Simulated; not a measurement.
# The substitutional impurity W_Ga in GaN (F-43m) at charge +1, part 2 of 2

One charge state (+1) of a substitutional impurity in GaN (F-43m), run in a cell of 54 host atoms with 1 Ga taken out and 1 W put in.

Plane-wave PAW DFT, r2SCAN; relaxation and single points of a defect supercell at fixed charge in a uniform background.

So far: Starting point; Relaxing the atoms, r2SCAN.

## (3) Single point

Level of this step: plane-wave PAW DFT, r2SCAN; single point of a charged defect supercell on the structure relaxed with r2SCAN; PAW set soft_1.

This run also reports how far each state near the gap is spread, and the spin density at the nuclei.

qp1_M2.point/input.yaml reads:

```yaml
crystal:
  checkpoint: "../qp1_M2.relax.run"
  host: checkpoint
total_charge: 1
basis:
  ecutwfc: 500
  xc_grid: 2
hamiltonian:
  xc: r2scan
  pseudopotentials: { kind: paw, paw: { folder: soft_1 } }
kpoints:
  mp_grid: { grid: [2, 2, 2], shift: [0.5, 0.5, 0.5] }
magnetization:
  spin_polarized: true
  initial_magnetization: 2
  spin_locking: { lock_magnetization: hard }
scf:
  occupations: { method: fermi_dirac, width: 0.01 }
  max_iter: 100
output:
  forces: true
  eigenvalues: true
  charged_corrections:
    epsilon: 6.0
    static_epsilon: 10.56
    defect_position: [0.333333, 0.666667, 0.666667]
  eigenstates: { localisation: true }
  populations: true
  efg: {}
checkpoint:
  read: "../qp1_M2.relax.run"
  write: "../qp1_M2.point.run"
  compress: false
  write_wavefunctions: false
  write_every: 100000
```

Run with:

```console
dft run input.yaml --threads 4 --pin off --max-ram 15073MiB --backend cpu --events-out ev --progress --plain --runs-dir out
```

Numbers of over 12 decimals in the logs are rounded to 6 here.

The log of the run:

```text
[...]
crystal.checkpoint: the structure is that of <dir>, a `relax` run, at its step 4: its result, under r2scan at a charge of 1 e; 54 atoms read, 1 with a starting moment; crystal.structure_sha256 for this input is
W: output.efg is read without spin–orbit coupling, which moves field gradients at and beside such atoms by some per cent and up to a factor of two; PAW files take it under magnetization.noncollinear and magnetization.spin_orbit
[...]
Crystal: 54 atoms, lattice volume = 614.353 Å³
Basis set: ecut = 500 eV, 15593 PW (Γ), exchange–correlation on 144×144×144 points (8 copies of the dense FFT grid, shifted against one another)
Bands: 298, of which v1, the nominal top of the filled ones, is band 243 counted from 1 (242 counted from 0)
Symmetry: 1 space group operations
[...]
k-points: 4 of 8 (time reversal used)
[...]
Stability of the state it starts from, as read at its close in the collinear treatment: not read, because the mixer in use, unlike msr1, does not test its closes by its own steps (another_mixer); its run was given moments
Starting moments: Σ|m| = 2 μB on 1 of 54 sites; this step starts from the density that it was given
[...]
SCF iter   2: F=-119378.543906 eV  HF=-119378.543906 eV  |F-HF|=5.34e-9  |Δ(HF+E_count)|=   4.51e-9  Δρ=8.67e-7 (↑8.56e-7 ↓8.67e-7)  dr2=1.74e-8  dr2_τ=7.55e-11  dr2_m=7.25e-12  M=2.000 μB ∫|m|=2.153 μB  ethr=6.31e-12  ⟨swp⟩=2.8  Hψ=4608  notcnv=0
SCF 1 converged in 2 iterations: F = -119378.543906 eV  dr2 = 1.74e-8
[...]
this state was not tested for a lower state beside it, because the mixer in use, unlike msr1, does not test its closes by its own steps (another_mixer; see scf.mixing.algorithm and scf.lower_state_search)
SCF converged after 2 iterations
Magnetization: 2.0000 μB (244.0000 up, 242.0000 down)
Absolute magnetization: 2.1484 μB (∫|ρ↑−ρ↓|, with the PAW one-centre terms)
[...]
Per-site moments (μB) at R_I (Å): [(-8.337790423294747e-6, 0.802277), (-7.196792756911582e-5, 0.800579), (-7.426812390623449e-6, 0.802258), [... 51 left out ...]
Free energy (F): -119378.543906 eV
[...]
Internal energy: -119378.543906 eV  (E = F + TS)
E sigma→0 (E₀):  -119378.543906 eV
Fermi energy:    12.119314 (↑ 12.119374, ↓ 11.065958) eV
[...]
--- Forces (eV/Å), atoms counted from 1 ---
  atom   1  Ga    -0.00041065    -0.00135192    -0.00053176
  atom   2  N     -0.00009089    -0.00032723    -0.00001018
  [... 2 atoms left out ...]
  atom   5  Ga    -0.00000909    -0.00139141    -0.00014358
  [... 11 atoms left out ...]
  atom  17  Ga     0.00063501     0.00212646     0.00046110
  atom  18  N      0.00141040    -0.00142930    -0.00073992
  [... 2 atoms left out ...]
  atom  21  Ga     0.00055842    -0.00082718    -0.00048285
  [... 7 atoms left out ...]
  atom  29  Ga     0.00112885    -0.00005037    -0.00026052
  atom  30  N     -0.00418936     0.00303644    -0.00266889
  [... 2 atoms left out ...]
  atom  33  Ga    -0.00056344     0.00136951     0.00066892
  atom  34  N     -0.00091094    -0.00135421     0.00006664
  atom  35  W      0.00224520     0.00014097     0.00084148
  atom  36  N      0.00103249     0.00053756     0.00126561
  [... 18 atoms left out ...]
  max |Σ_I F_I| component: 2.77e-3 eV/Å
--- PAW observables at the nuclei: V_zz in 10²¹ V/m², potentials from the cell's mean, atoms counted from 1 ---
  [... 8 lines on atoms farther from the defect left out ...]
  atom   5  Ga V_zz =    +3.112707   η = 0.2478   by run symmetry: allowed
            electrostatic potential = -4135.579762 V   contact ρ = 191345.499295 e/Å³   contact ρ_s (e/Å³): all electrons +0.964377, valence +0.946025
  [... 22 lines on atoms farther from the defect left out ...]
  atom  17  Ga V_zz =    +3.143143   η = 0.2395   by run symmetry: allowed
[...]
atom  18  N  V_zz =    -1.138703   η = 0.0408   by run symmetry: allowed
[...]
atom  21  Ga V_zz =    +3.113399   η = 0.2501   by run symmetry: allowed
[...]
atom  29  Ga V_zz =    +3.142541   η = 0.2388   by run symmetry: allowed
[...]
atom  30  N  V_zz =    -1.138851   η = 0.0410   by run symmetry: allowed
[...]
atom  33  Ga V_zz =    +3.141213   η = 0.2391   by run symmetry: allowed
[...]
atom  34  N  V_zz =    -1.140899   η = 0.0416   by run symmetry: allowed
[...]
atom  35  W  V_zz =    -0.043855   η = 0.6298   by run symmetry: allowed
[...]
atom  36  N  V_zz =    -1.110872   η = 0.0007   by run symmetry: allowed
[...]
--- Charged-cell corrections in eV (Makov–Payne, q = +1.000 e, ε = 6.000 of the electrons, 10.560 with the ions) ---
[...]
E_corr1          = +0.407697  (monopole, q²α_M/2εL)
  F Makov-Payne    = n/a  (the rows are of the electrons' constant alone; dft place-levels tells what screens the charge)
[...]
--- Band table (eV; the first three rows and the last of 8) ---
[...]
[... further k-points left out ...]
--- Löwdin populations: 54 sites ---
  site symbol       q [e]    m [muB]
     0     Ga     12.1505    -0.0002
     1      N      5.7971    -0.0000
  [... 2 atoms left out ...]
     4     Ga     12.1739     0.0180
  [... 11 atoms left out ...]
    16     Ga     12.1737     0.0186
    17      N      5.7326     0.0103
  [... 2 atoms left out ...]
    20     Ga     12.1739     0.0180
  [... 7 atoms left out ...]
    28     Ga     12.1738     0.0187
    29      N      5.7325     0.0103
  [... 2 atoms left out ...]
    32     Ga     12.1738     0.0186
    33      N      5.7326     0.0103
    34      W     12.7321     1.6625
    35      N      5.7323     0.0094
  [... 18 atoms left out ...]
  spilling = 0.001689 (of n_electrons = 486.000000)
```

Wall time 93 s (4 threads of Arm Neoverse V2, shared host); peak memory 4.9 GiB.

States next to the filling edge at the first k-point, on the run's own zero (eigenstates.tsv). The participation number counts the atoms that a state is spread over, of 54; bands count from 0.

| spin | band | energy (eV) | occupation | participation | largest share on | share |
| --- | --- | --- | --- | --- | --- | --- |
| down | 236 | 8.924 | 1.00 | 30.6 | N6 | 0.05 |
| down | 237 | 8.931 | 1.00 | 29.9 | N38 | 0.07 |
| down | 238 | 9.123 | 1.00 | 34.3 | N38 | 0.04 |
| down | 239 | 9.123 | 1.00 | 34.3 | N24 | 0.04 |
| down | 240 | 9.579 | 1.00 | 29.6 | N40 | 0.05 |
| down | 241 | 9.579 | 1.00 | 29.6 | N44 | 0.05 |
| down | 242 | 12.546 | 0.00 | 53.3 | W35 | 0.02 |
| down | 243 | 13.402 | 0.00 | 3.7 | W35 | 0.51 |
| down | 244 | 13.402 | 0.00 | 3.7 | W35 | 0.51 |
| down | 245 | 13.671 | 0.00 | 10.1 | W35 | 0.28 |
| down | 246 | 13.902 | 0.00 | 8.3 | W35 | 0.31 |
| up | 238 | 9.106 | 1.00 | 34.0 | N38 | 0.04 |
| up | 239 | 9.106 | 1.00 | 34.0 | N38 | 0.04 |
| up | 240 | 9.569 | 1.00 | 29.3 | N2 | 0.05 |
| up | 241 | 9.569 | 1.00 | 29.3 | N44 | 0.05 |
| up | 242 | 11.545 | 1.00 | 3.2 | W35 | 0.54 |
| up | 243 | 11.545 | 1.00 | 3.2 | W35 | 0.54 |
| up | 244 | 12.502 | 0.00 | 52.9 | W35 | 0.03 |
| up | 245 | 13.425 | 0.00 | 7.9 | W35 | 0.32 |
| up | 246 | 13.620 | 0.00 | 7.3 | W35 | 0.33 |
| up | 247 | 13.620 | 0.00 | 7.3 | W35 | 0.33 |
| up | 248 | 14.324 | 0.00 | 50.2 | W35 | 0.04 |

Under r2SCAN at the first k-point of a 2×2×2 shifted mesh, the highest filled state is spin up, spread over 3 of 54 atoms, and the lowest empty one, 0.96 eV above it, is spin up, spread over 53 of 54 atoms.

Löwdin populations of the atoms near the centre, and their excess over far atoms of the same element, which can also hold differences between inequivalent host sites (the log counts sites from 0):

| atom | distance from the centre (Å) | electrons | excess |
| --- | --- | --- | --- |
| W35 | 0.00 | 12.732 | - |
| N18 | 1.98 | 5.733 | -0.064 |
| N34 | 1.98 | 5.733 | -0.064 |
| N30 | 1.99 | 5.733 | -0.064 |
| N36 | 1.99 | 5.732 | -0.064 |
| Ga17 | 3.22 | 12.174 | 0.024 |
| Ga33 | 3.22 | 12.174 | 0.024 |
| Ga5 | 3.22 | 12.174 | 0.024 |

The largest moments in the atoms' spheres: W35 0.79, N18 0.02, N30 0.02, N34 0.02, N36 0.02, N42 0.01 μB.

Isotropic hyperfine couplings from the contact spin densities (Fermi contact term with core polarisation, no dipolar part), the largest:

| atom | isotope | distance from the centre (Å) | contact spin density (e/Å³) | A (MHz) |
| --- | --- | --- | --- | --- |
| Ga29 | 69Ga | 3.22 | 0.994 | 79.2 |
| Ga17 | 69Ga | 3.22 | 0.993 | 79.2 |
| Ga33 | 69Ga | 3.22 | 0.993 | 79.2 |
| Ga23 | 69Ga | 3.22 | 0.989 | 78.8 |
| Ga53 | 69Ga | 3.22 | 0.989 | 78.8 |
| Ga31 | 69Ga | 3.22 | 0.989 | 78.8 |
| W35 | 183W | 0.00 | -5.52 | -77.1 |
| Ga47 | 69Ga | 3.22 | 0.965 | 76.9 |
| Ga25 | 69Ga | 3.22 | 0.965 | 76.9 |
| Ga5 | 69Ga | 3.22 | 0.964 | 76.9 |

From the caveats of place-levels on the r2SCAN run of this state at a 2×2×2 shifted mesh, each cut to its opening words:

- charge +1 (2 μB): it parts from the run at its places by a charge that spreads by about 2 Å along one vector (1.3 Å or more is wide), by its potential at epsilon 6, taken for [...]
- charge +1 (2 μB): its alignment with the host at atomic sites is doubtful: the mean over the far sites moves by -0.0793 eV from their farther parts to their nearer, more than [...]
- charge +1 (2 μB): flagged: stability check not made

## (4) Summary of results

| Item | Value |
| --- | --- |
| charge | +1 |
| total moment | 2.00 μB, locked in the input |
| energy gained in the first finished relaxation of this state as set up | 1.28 eV, from the randomly displaced start |
| largest displacement from the ideal sites | 0.04 Å |
| neighbours of W35 | N 1.98, N 1.99, N 1.99, N 1.99, Ga 3.22, Ga 3.22, Ga 3.22, Ga 3.22, Ga 3.22, Ga 3.22, Ga 3.22, Ga 3.22, Ga 3.22, Ga 3.22 Å |
| move of W35 off its site | 0.00 Å |
| highest filled state at the first k-point | spin up, spread over 3 of 54 atoms |
| lowest empty state at the first k-point | 0.96 eV above it, spin up, spread over 53 of 54 atoms |

At charge +1 the cell relaxes by 1.28 eV from its start (a figure that depends in part on that start) in its first finished relaxation; after the last one (r2SCAN) atoms stand up to 0.04 Å from the ideal sites; at the first k-point the highest filled state is spread over 3 of 54 atoms and the lowest empty one lies 0.96 eV above it. place-levels (r2SCAN) holds charge +1 at 2 μB (lowest) and 0 μB (0.81 eV over the lowest), and puts (+2/+1) at 1.40 eV and (+1/0) at 2.25 eV (with band filling) above the valence top, with a gap of 2.17 eV. The energy fell by 1.281 eV from the randomly displaced start; against the sites as typed, Ga51 ends farthest off, by 0.04 Å, once the mean shift is taken out. Against a neutral run at the same places, place-levels reads the difference in charge as wide (2.01 Å where it is widest against the cell, wide from 1.35 Å); the carrier so read can be that of either run. Keep in mind: r2SCAN makes the gap too small and tends to spread out bound carriers; spin–orbit coupling, which can matter with heavy atoms, is left out.

[Logs are printed without paths, hosts, clocks, repeated set-up lines and the standing remarks that a program may print on its own settings, such as how far it seeks lower states.]

[Hosts, paths, dates, database ids (printed as entryN), source tags and the programs' standing remarks are cut or masked in the printed files.]

[A defect's name tells the site on which it was built; relaxed atoms can leave that site.]

[For some hosts the program warned that the k-mesh of the response run may be too coarse for force constants and the static dielectric constant; such warnings are not shown here.]
